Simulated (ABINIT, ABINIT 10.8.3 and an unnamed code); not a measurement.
## Do two plane-wave codes agree on SnS2 (P-3m1)?

Aim: repeat a many-body step on SnS2 (P-3m1) in a second program.

Method: PBE and many-body steps on it, plane waves, in ABINIT 10.8.3 and the unnamed code.

## Step 1: Starting point

Symmetry: P-3m1, No. 164, trigonal system. Conventional cell: a = 3.646 Å, b = 3.646 Å, c = 5.893 Å, α = 90.00°, β = 90.00°, γ = 120.00°. Sn has 6 S at 2.58 Å nearest. S has 3 Sn at 2.58 Å nearest. Farther neighbours and most contacts between anions are not listed.

Structure file:

```cif
data_structure
_symmetry_space_group_name_H-M 'P 1'
_symmetry_Int_Tables_number 1
_cell_length_a 3.6456
_cell_length_b 3.6456
_cell_length_c 5.8934
_cell_angle_alpha 90.000
_cell_angle_beta 90.000
_cell_angle_gamma 120.000
_cell_volume 67.83
loop_
_atom_site_label
_atom_site_type_symbol
_atom_site_fract_x
_atom_site_fract_y
_atom_site_fract_z
_atom_site_occupancy
Sn1 Sn 0.00000 0.00000 0.00000 1
S2 S 0.33333 0.66667 0.25224 1
S3 S 0.66667 0.33333 0.74776 1
```

 The runs that relaxed it are not among those shown.

## Step 2: Empty states on the mesh, 3×3×2 mesh, 460 bands

This step: ABINIT 10.8.3; DFT, PBE, plane waves, norm-conserving pseudopotentials.

The sums over transitions need many empty states on a uniform mesh; this step solves for them.

Input file run.abi:

```
acell 3*1.0 Angstrom
rprim 
  3.645599877581 0.000000028408 0.000000000000
  -1.822799963392 3.157182091815 0.000000000000
  0.000000000000 0.000000000000 5.893400000000
ntypat 2
znucl 50 16
natom 3
typat 1 2 2
xred 
  -0.000000000000 0.000000000000 0.000000000000
  0.333333333333 0.666666666667 0.252241545298
  0.666666666667 0.333333333333 0.747758454702
pp_dirpath "pseudos"
pseudos "Sn.upf, S.upf"
ecut 38
ngkpt 3 3 2
nshiftk 1
shiftk 0 0 0
kptopt 1
chksymbreak 0
irdden 1
istwfk *1
nband 460
prtvol 0
optdriver 6
gwr_task "HDIAGO"
paral_kgb 0
occopt 1
indata_prefix "in"
outdata_prefix "out"
tmpdata_prefix "tmp"
```

The run is started by

```
OMP_NUM_THREADS=1 mpirun -n 8 abinit run.abi > log
```

Numbers of over 12 decimals in the logs are rounded to 6 here.

What it wrote:

```text
.Version 10.8.3 of ABINIT. v10.8.2 released Aug 2026.

 Symmetries : space group P-3 m 1 (#164); Bravais hP (primitive hexag.)
[... echo of the input left out ...]
== DATASET  1 ==================================================================
-   mpi_nproc: 8, omp_nthreads: 1 (-1 if OMP is not activated)

--- !DatasetInfo
iteration_state: {dtset: 1, }
dimensions: {natom: 3, nkpt: 6, mband: 460, nsppol: 1, nspinor: 1, nspden: 1, mpw: 5179, }
cutoff_energies: {ecut:  38.0, pawecutdg:  -1.0, }
[...]
Indirect band gap semiconductor
 Fundamental gap:     1.876 (eV)
   VBM:     4.746 (eV) at k: [ 0.0000E+00,  0.0000E+00,  0.0000E+00]
   CBM:     6.622 (eV) at k: [ 3.3333E-01,  0.0000E+00,  5.0000E-01]
 Direct gap:         1.925 (eV) at k: [ 0.0000E+00,  0.0000E+00,  0.0000E+00]

== END DATASET(S) ==============================================================
================================================================================

 -outvars: echo values of variables after computation  --------
           etotal      0.0000000000E+00
            nband         460
             nkpt           6
          spgroup         164
 [... the other variables as echoed above ...]

 Calculation completed.
```

This step gave:

```
gap                                                           : 1.876 eV
k of the valence top                                          : 0, 0, 0
k of the conduction bottom                                    : 0.3333, 0, 0.5
least direct gap                                              : 1.925 eV
k points computed                                             : 6
lowest point of the top converged band, above the valence top : 187.8939 eV
```

On this mesh the gap is 1.876 eV.

The density comes from a self-consistent run that is not shown.

## Step 3: Screening, 3×3×2 mesh, 194 bands, screening to 176.9 eV

The RPA dielectric matrix is built and inverted for each q.

This step: RPA screening on PBE, plane waves, norm-conserving pseudopotentials.

Edit run.abi of step 2 so:

```diff
@@ -21,10 +21,11 @@
 chksymbreak 0
-irdden 1
 istwfk *1
-nband 460
-prtvol 0
-optdriver 6
-gwr_task "HDIAGO"
-paral_kgb 0
 occopt 1
+irdwfk 1
+optdriver 3
+nband 194
+ecuteps 6.5
+inclvkb 2
+awtr 1
+symchi 1
 indata_prefix "in"
```

What it wrote:

```text
.Version 10.8.3 of ABINIT. v10.8.2 released Aug 2026.

 Symmetries : space group P-3 m 1 (#164); Bravais hP (primitive hexag.)
[... echo of the input left out ...]
== DATASET  1 ==================================================================
-   mpi_nproc: 8, omp_nthreads: 1 (-1 if OMP is not activated)

--- !DatasetInfo
iteration_state: {dtset: 1, }
dimensions: {natom: 3, nkpt: 6, mband: 194, nsppol: 1, nspinor: 1, nspden: 1, mpw: 5179, }
cutoff_energies: {ecut:  38.0, pawecutdg:  -1.0, }
electrons: {nelect:   3.40000000E+01, charge:   0.00000000E+00, occopt:   1.00000000E+00, tsmear:   1.00000000E-02, }

 SCREENING: Calculation of the susceptibility and dielectric matrices

 Based on a program developped by R.W. Godby, V. Olevano, G. Onida, and L. Reining.
 Incorporated in ABINIT by V. Olevano, G.-M. Rignanese, and M. Torrent.
.Using double precision arithmetic ; gwpc =  8

[... cell and pseudopotentials left out ...]
--------------------------------------------------------------------------------

 ==== K-mesh for the wavefunctions ====
 Number of points in the irreducible wedge :     6
[... list of points left out ...]
 Together with 12 symmetry operations and time-reversal symmetry
 yields    18 points in the full Brillouin Zone.

 ==== Q-mesh for the screening function ====
 Number of points in the irreducible wedge :     6
[... list of points left out ...]
 Together with 12 symmetry operations and time-reversal symmetry
 yields    18 points in the full Brillouin Zone.

 setmesh: FFT mesh size selected  =    24x   24x   45
          total number of points  =        25920

 vcoul_init : cutoff-mode = AUXILIARY_FUNCTION
 q-points for optical limit:   1
     1)      0.000010    0.000020    0.000030

- screening: taking advantage of time-reversal symmetry
- Maximum band index for partially occupied states nbvw = 17
- Remaining bands to be divided among processors   nbcw = 177
- Number of bands treated by each node ~22

 Number of electrons calculated from density =   34.0000; Expected =   34.0000
 average of density, n =  0.074276
 r_s =    1.4758
 omega_plasma =   26.2893 [eV]

 calculating chi0 at frequencies [eV] :
  1    0.000000E+00    0.000000E+00
  2    0.000000E+00    2.628933E+01

--------------------------------------------------------------------------------
  q-point number  1        q = ( 0.000000, 0.000000, 0.000000) [r.l.u.]
--------------------------------------------------------------------------------
[... chi0 elements left out ...]
 For q-point:  0.000010 0.000020 0.000030
  dielectric constant =  11.3893
  dielectric constant without local fields =  13.2616

  Average fulfillment of the sum rule on Im[epsilon] for q-point    1 :     75.04  [%]
[... wings left out ...]
  q-point number  2        q = ( 0.333333, 0.000000, 0.000000) [r.l.u.]
--------------------------------------------------------------------------------
[... chi0 elements left out ...]
  Average fulfillment of the sum rule on Im[epsilon] for q-point    2 :     78.69  [%]

 [... 4 further q-points ...]
```

This step gave:

| Quantity | Value |
| --- | --- |
| ε∞ with local fields, on this mesh, along the program's q direction | 11.39 |
| the same without local fields | 13.26 |
| plasma frequency | 26.29 eV |
| plane waves in the screening matrix | 373 |

Local fields lower ε∞ by 14 %. On a Γ-centred mesh this coarse the value itself is usually too large, while a short band sum pulls it down.

## Step 4: ABINIT, norm-conserving, Godby-Needs plasmon pole

The self-energy is evaluated for the states that the input lists, and the levels follow from it, in one-shot runs by the linearised quasiparticle equation.

This step: G0W0 on PBE, plane waves, norm-conserving pseudopotentials.

Edit run.abi of step 3 so:

```diff
@@ -24,8 +24,17 @@
 irdwfk 1
-optdriver 3
+optdriver 4
 nband 194
+gwcalctyp 0
+ecutsigx 38
+symsigma 1
+nkptgw 2
+kptgw 
+  0.0000000000 0.0000000000 0.0000000000
+  0.3333333333 0.0000000000 0.5000000000
+bdgw 
+  15 19
+  16 19
 ecuteps 6.5
-inclvkb 2
-awtr 1
-symchi 1
+irdscr 1
+ppmodel 1
 indata_prefix "in"
```

What it wrote:

```text
.Version 10.8.3 of ABINIT. v10.8.2 released Aug 2026.

 Symmetries : space group P-3 m 1 (#164); Bravais hP (primitive hexag.)
[... echo of the input left out ...]
== DATASET  1 ==================================================================
-   mpi_nproc: 8, omp_nthreads: 1 (-1 if OMP is not activated)

--- !DatasetInfo
iteration_state: {dtset: 1, }
dimensions: {natom: 3, nkpt: 6, mband: 194, nsppol: 1, nspinor: 1, nspden: 1, mpw: 5179, }
cutoff_energies: {ecut:  38.0, pawecutdg:  -1.0, }
electrons: {nelect:   3.40000000E+01, charge:   0.00000000E+00, occopt:   1.00000000E+00, tsmear:   1.00000000E-02, }

 SIGMA: Calculation of the GW corrections

 Based on a program developped by R.W. Godby, V. Olevano, G. Onida, and L. Reining.
 Incorporated in ABINIT by V. Olevano, G.-M. Rignanese, and M. Torrent.
.Using double precision arithmetic ; gwpc =  8

[... cell and pseudopotentials left out ...]
--------------------------------------------------------------------------------

 ==== K-mesh for the wavefunctions ====
 Number of points in the irreducible wedge :     6
[... list of points left out ...]
 Together with 12 symmetry operations and time-reversal symmetry
 yields    18 points in the full Brillouin Zone.

 ==== Q-mesh for screening function ====
 Number of points in the irreducible wedge :     6
[... list of points left out ...]
 Together with 12 symmetry operations and time-reversal symmetry
 yields    18 points in the full Brillouin Zone.

 vcoul_init : cutoff-mode = AUXILIARY_FUNCTION
 q-points for optical limit:   1
     1)      0.000010    0.000020    0.000030
 setmesh: FFT mesh size selected  =    36x   36x   64
          total number of points  =        82944

 Number of electrons calculated from density =   34.0000; Expected =   34.0000
 average of density, n =  0.074276
 r_s =    1.4758
 omega_plasma =   26.2893 [eV]

 === KS Band Gaps ===
  >>>> For spin  1
   Minimum direct gap =   1.9251 [eV], located at k-point      :   0.0000  0.0000  0.0000
   Fundamental gap    =   1.8758 [eV], Top of valence bands at :   0.0000  0.0000  0.0000
                                       Bottom of conduction at :   0.3333  0.0000  0.5000
 SIGMA fundamental parameters:
 PLASMON POLE MODEL  1
 number of plane-waves for SigmaX                 5179
 number of plane-waves for SigmaC and W            373
 number of plane-waves for wavefunctions          5179
 number of bands                                   194
 number of independent spin polarizations            1
 number of spinorial components                      1
 number of k-points in IBZ                           6
 number of q-points in IBZ                           6
 number of symmetry operations                      12
 number of k-points in BZ                           18
 number of q-points in BZ                           18
 number of frequencies for dSigma/dE                 9
 frequency step for dSigma/dE [eV]                0.25
 number of omega for Sigma on real axis              0
 max omega for Sigma on real axis  [eV]           0.00
 zcut for avoiding poles [eV]                     0.10

 EPSILON^-1 parameters (SCR file):
 dimension of the eps^-1 matrix on file            373
 dimension of the eps^-1 matrix used               373
 number of plane-waves for wavefunctions          5179
 number of bands                                   194
 number of q-points in IBZ                           6
 number of frequencies                               2
 number of real frequencies                          1
 number of imag frequencies                          1

 matrix elements of self-energy operator (all in [eV])

 Perturbative Calculation

--- !SelfEnergy_ee
iteration_state: {dtset: 1, }
kpoint     : [   0.000,    0.000,    0.000, ]
spin       : 1
KS_gap     :    1.925
QP_gap     :    2.834
Delta_QP_KS:    0.909
data: !SigmaeeData |
     Band     E0 <VxcDFT>   SigX SigC(E0)      Z dSigC/dE  Sig(E)    E-E0       E
       15   4.422 -13.639 -16.287   1.964   0.768  -0.302 -14.164  -0.525   3.897
       16   4.422 -13.639 -16.287   1.964   0.768  -0.302 -14.164  -0.525   3.897
       17   4.746 -13.501 -16.067   1.847   0.771  -0.298 -14.056  -0.555   4.192
       18   6.671 -13.073  -8.875  -3.752   0.795  -0.257 -12.718   0.355   7.026
       19   8.465 -10.906  -6.206  -4.339   0.807  -0.240 -10.614   0.291   8.756

--- !SelfEnergy_ee
iteration_state: {dtset: 1, }
kpoint     : [   0.333,    0.000,    0.500, ]
spin       : 1
KS_gap     :    2.378
QP_gap     :    3.262
Delta_QP_KS:    0.884
data: !SigmaeeData |
     Band     E0 <VxcDFT>   SigX SigC(E0)      Z dSigC/dE  Sig(E)    E-E0       E
       16   3.697 -12.715 -15.587   2.083   0.772  -0.296 -13.323  -0.608   3.089
       17   4.244 -13.340 -16.039   1.982   0.768  -0.303 -13.890  -0.550   3.694
       18   6.622 -12.867  -8.977  -3.470   0.793  -0.260 -12.533   0.334   6.956
       19   9.731 -11.008  -6.283  -4.390   0.801  -0.248 -10.740   0.269  10.000

== END DATASET(S) ==============================================================
================================================================================

 -outvars: echo values of variables after computation  --------
           etotal      0.0000000000E+00
            nband         194
             nkpt           6
          spgroup         164
 [... the other variables as echoed above ...]

 Calculation completed.
```

Numbers from this step:

```
G0W0 gap on the points computed              : 2.764 eV
starting gap on the mesh                     : 1.876 eV
k of the valence top                         : 0, 0, 0
k of the conduction bottom                   : 0.3333, 0, 0.5
Z at the valence top                         : 0.771
Z at the conduction bottom                   : 0.793
least direct G0W0 gap on the computed points : 2.834 eV
```

The gap on the mesh goes from 1.88 eV to 2.76 eV, a correction of +0.89 eV.

## Step 5: unnamed code, norm-conserving, Godby-Needs plasmon pole

This step: unnamed code; G0W0 on PBE, plane waves, norm-conserving pseudopotentials.

Now the one-shot GW correction: screening in the RPA, then the self-energy of the levels asked for.

Input file input.yaml:

```yaml
crystal:
  lattice:
    - [3.6455998776, 2.84e-08, 0.0]
    - [-1.8227999634, 3.1571820918, 0.0]
    - [0.0, 0.0, 5.8934]
  atoms:
    - { symbol: Sn, position: [0.0, 0.0, 0.0] }
    - { symbol: S, position: [0.3333333333, 0.6666666667, 0.2522415453] }
    - { symbol: S, position: [0.6666666667, 0.3333333333, 0.7477584547] }
kpoints:
  mp_grid: { grid: [3, 3, 2] }
hamiltonian:
  xc: pbe
  pseudopotentials: { kind: nc, accuracy: stringent }
scf:
  occupations: { method: fixed }
gw:
  n_empty_bands: 177
  ecut_chi: 176.87
  qp_bands: [v2, c2]
  qp_kpoints: [[0.0, 0.0, 0.0], [0.3333333333333, 0.0, 0.5]]
  screening: { model: godby_needs }
  pair_densities: pseudo
  plasmon_pole_fit_frequency: 26.2893
basis:
  ecutwfc: 1034.03
```

The run is started by

```
dft run input.yaml --threads 8 --pin off --max-ram 14745MiB --backend cpu --events-out ev --progress --plain --runs-dir out
```

What it wrote:

```text
Warning: basis.ecutwfc = 1034.03 eV is below the records' recommended 1387.780699 eV, and the density's cutoff is lower with it unless basis.ecutrho_ratio is high enough to keep the records' density cutoff: compare with a run at a higher cutoff
Engine: dft, x86_64-unknown-linux-gnu
Pseudopotentials: kind: nc
Pseudopotential: Sn, nc, valence charge 22, recommended cutoff 1387.780699 eV (normal), Sn.nc.paw (PseudoDojo's, or run here from an input of PseudoDojo's; its table is named by hamiltonian.pseudopotentials.accuracy)
Pseudopotential: S, nc, valence charge 6, recommended cutoff 770 eV (normal), S.nc.paw (PseudoDojo's, or run here from an input of PseudoDojo's; its table is named by hamiltonian.pseudopotentials.accuracy)
Functional definition: PBE
  parameter kappa = 0.804
  parameter beta = 0.066725
  exchange = pbe_x(kappa = kappa, mu = beta*pi^2/3)
  correlation = pbe_c(beta = beta)
Crystal: 3 atoms, lattice volume = 67.832 Å³
Basis set: ecut = 1034.03 eV, 5179 PW (Γ)
Bands: 21, of which v1, the nominal top of the filled ones, is band 17 counted from 1 (16 counted from 0)
Symmetry: 12 space group operations
Space group: P-3m1 (ITA 164), of the structure as read, at distance tolerance 4.1e-5 Å
k-points: 6 of 18
Non-local potential: Sn, projectors of the file, l = 0: 2, l = 1: 2, l = 2: 2
Non-local potential: S, projectors of the file, l = 0: 2, l = 1: 2, l = 2: 2
Initial density: superposition of atomic densities (chi_scale 0.1, normalization cell, long waves kept (reshape's long-wave potential 0.10 eV rms))
Initial wavefunctions: pseudopotential atomic-orbital guess
Functional: x = pbe(κ = 0.804, μ = 0.219515), c = pbe(β = 0.066725)
SCF iter   1: F=—  HF=-6628.875900 eV  |F-HF|=—  |Δ(HF+E_count)|=         —  Δρ=3.77e-2  dr2=1.06e0  ethr=3.10e-3  ⟨swp⟩=5.3  Hψ=554  notcnv=0  defer=9
preconditioner: auto → Resta (q_TF=auto, 2.432 Å⁻¹)  ε∞=3.0  [insulator: Δε(μ)=1.667 eV  Ē_g=16.268 eV  n_scr=22 (ndim 8)  ℏωp=23.0 eV  f_vac=0.019  ε∞_Penn≈3.0]
SCF iter   2: F=—  HF=-6628.644348 eV  |F-HF|=—  |Δ(HF+E_count)|=   2.32e-1  Δρ=1.89e-2  dr2=2.19e-1  ethr=3.10e-3  ⟨swp⟩=2.8  Hψ=198  notcnv=0  defer=10
SCF iter   3: F=—  HF=-6628.622771 eV  |F-HF|=—  |Δ(HF+E_count)|=   2.16e-2  Δρ=3.94e-3  dr2=7.49e-3  ethr=6.43e-4  ⟨swp⟩=2.7  Hψ=184  notcnv=0  defer=11
SCF iter   4: F=—  HF=-6628.627140 eV  |F-HF|=—  |Δ(HF+E_count)|=   4.37e-3  Δρ=9.29e-4  dr2=7.17e-4  ethr=2.20e-5  ⟨swp⟩=3.0  Hψ=193  notcnv=0  defer=10
SCF iter   5: F=—  HF=-6628.627405 eV  |F-HF|=—  |Δ(HF+E_count)|=   2.65e-4  Δρ=2.62e-4  dr2=4.87e-5  ethr=2.11e-6  ⟨swp⟩=2.0  Hψ=194  notcnv=0  defer=10
SCF iter   6: F=—  HF=-6628.627496 eV  |F-HF|=—  |Δ(HF+E_count)|=   9.08e-5  Δρ=8.37e-5  dr2=8.34e-6  ethr=1.43e-7  ⟨swp⟩=2.8  Hψ=258  notcnv=0  defer=10
SCF iter   7: F=—  HF=-6628.627499 eV  |F-HF|=—  |Δ(HF+E_count)|=   2.51e-6  Δρ=4.28e-5  dr2=2.59e-6  ethr=2.45e-8  ⟨swp⟩=3.5  Hψ=244  notcnv=0  defer=10
SCF iter   8: F=—  HF=-6628.627498 eV  |F-HF|=—  |Δ(HF+E_count)|=   4.37e-7  Δρ=1.61e-5  dr2=3.36e-7  ethr=7.60e-9  ⟨swp⟩=2.0  Hψ=151  notcnv=0  defer=10
SCF iter   9: F=-6628.627498 eV  HF=-6628.627498 eV  |F-HF|=1.05e-8  |Δ(HF+E_count)|=   2.54e-8  Δρ=3.45e-6  dr2=1.80e-8  ethr=2.94e-10  ⟨swp⟩=8.2  Hψ=615  notcnv=0
SCF 1 converged in 9 iterations: F = -6628.627498 eV  dr2 = 1.80e-8
NSCF: frozen V_eff on 6 k-points
G₀W₀ screening: q 1/6
[... further progress lines ...]
NSCF: frozen V_eff on 1 k-points
NSCF: frozen V_eff on 1 k-points
SCF converged after 9 iterations
Free energy (F): -6628.627498 eV
Harris-Foulkes:  -6628.627498 eV  (|F-HF|=1.05e-8)
Internal energy: -6628.627498 eV  (E = F + TS)
E sigma→0 (E₀):  -6628.627498 eV
Fermi energy:    7.496172 eV
--- Per-component energies (eV) ---
  E_band       = -800.974297
  E_kinetic    = 2312.135049
  E_local      = -7643.181840  (includes V_loc(G=0)·N_el)
  E_nonlocal   = -83.836088
  E_hartree    = 2729.589552
  E_xc         = -907.319913
  E_vxc        = -845.266656  (∫ρ·V_xc dr)
  E_ewald      = -3036.014258
  E_smearing   = -0.000000  (= −TS)
  E_closure    = 0.000000  (closes the sum)
  Σ components = -6628.627498   (vs F -6628.627498, Δ=0.00e0)
--- Band table (eV; the first three rows and the last of 6) ---
  k-point 0: bands = [... 13 lower, 6.9193, 7.1772, 7.1772, 7.4962, 9.3998, 11.1861, 12.9313, 12.9313]
  k-point 1: bands = [... 13 lower, 6.8259, 6.8259, 7.3227, 7.3227, 10.5991, 11.2500, 12.6660, 12.6660]
  k-point 2: bands = [... 13 lower, 4.7987, 5.3328, 7.0172, 7.3211, 9.6076, 12.1636, 13.6325, 13.7817]
  k-point 5: bands = [... 13 lower, 3.4484, 3.9293, 7.1574, 7.1574, 10.4868, 12.7528, 12.7528, 14.4827]
--- G₀W₀: ω_p = 26.2893 eV, 18 q-points, 177 empty bands' worth ---
  eigenvalues of the whole cell's RPA ε∞ on this k-mesh (on a slab, of 1 + 4πα/V) = 6.7209, 13.1897, 13.1897; static W/v taken at q = 0 is 0.087282
  GN-PPA: 781666/2355727 pairs with Re ω̃² < 0 across q-mesh
  bands read: the sum over 194 bands ends inside a degenerate multiplet in 2 slots, whose members it reads at an even weight; the widest, k=4: bands 194 to 195 (counted from 1) at 1/2 each
    ik  band        ε_KS         Σx   Σc(E_QP)       V_xc       Z   E_QP_lin       E_QP  E_QP is
     0    16      7.1772   -16.6192     2.3438   -13.6229  0.7625     6.5214     6.5246  root
     0    17      7.4962   -16.4068     2.2451   -13.4900  0.7639     6.8220     6.8246  root
     0    18      9.3998    -8.8889    -3.9920   -13.0815  0.7901     9.6007     9.6004  root
     0    19     11.1861    -6.2317    -4.5490   -10.9286  0.7986    11.3339    11.3340  root
     3    16      6.4383   -15.9230     2.4966   -12.6993  0.7668     5.7072     5.7112  root
     3    17      6.9994   -16.3692     2.3669   -13.3228  0.7625     6.3163     6.3199  root
     3    18      9.3548    -8.9757    -3.6889   -12.8584  0.7870     9.5489     9.5486  root
     3    19     12.4599    -6.2972    -4.6013   -11.0200  0.7930    12.5817    12.5813  root
```

Elapsed: 5 s, on 8 threads; peak memory 1.1 GiB; 32 s of CPU time.

Numbers from this step:

- G0W0 gap on the points computed: 2.724 eV
- starting gap on the mesh: 1.859 eV
- Z at the valence top: 0.7639
- Z at the conduction bottom: 0.7870
- k of the valence top: 0, 0, 0
- k of the conduction bottom: 0, 0.3333, -0.5
- gap by the linearised equation: 2.727 eV

Against G0W0 in ABINIT (3×3×2 mesh, 194 bands, screening to 176.9 eV, Godby-Needs plasmon pole), the gap moves by −0.040 eV.

[end of part 1 of 2]

[Paths, hosts, dates, memory and timing lines, banners, echoed tables and standing remarks are left out of the program output.]

[Logs are printed without paths, hosts, clocks, repeated set-up lines and the standing remarks that a program may print on its own settings, such as how far it seeks lower states.]

[Runs of the session that timed out or met a known fault of the program may be left out.]

[Hosts, paths, dates, database ids (printed as entryN), source tags and the programs' standing remarks are cut or masked in the printed files.]

[G0W0 gaps are taken among the corrected bands and points alone; a level outside them can change the order at an edge.]

[Where the unnamed code stands beside ABINIT at settings called matched, ABINIT's density can come from a denser mesh and the files from another edition; pairs whose starting gaps differed by over 0.03 eV were left out, so agreement reads better than it is.]
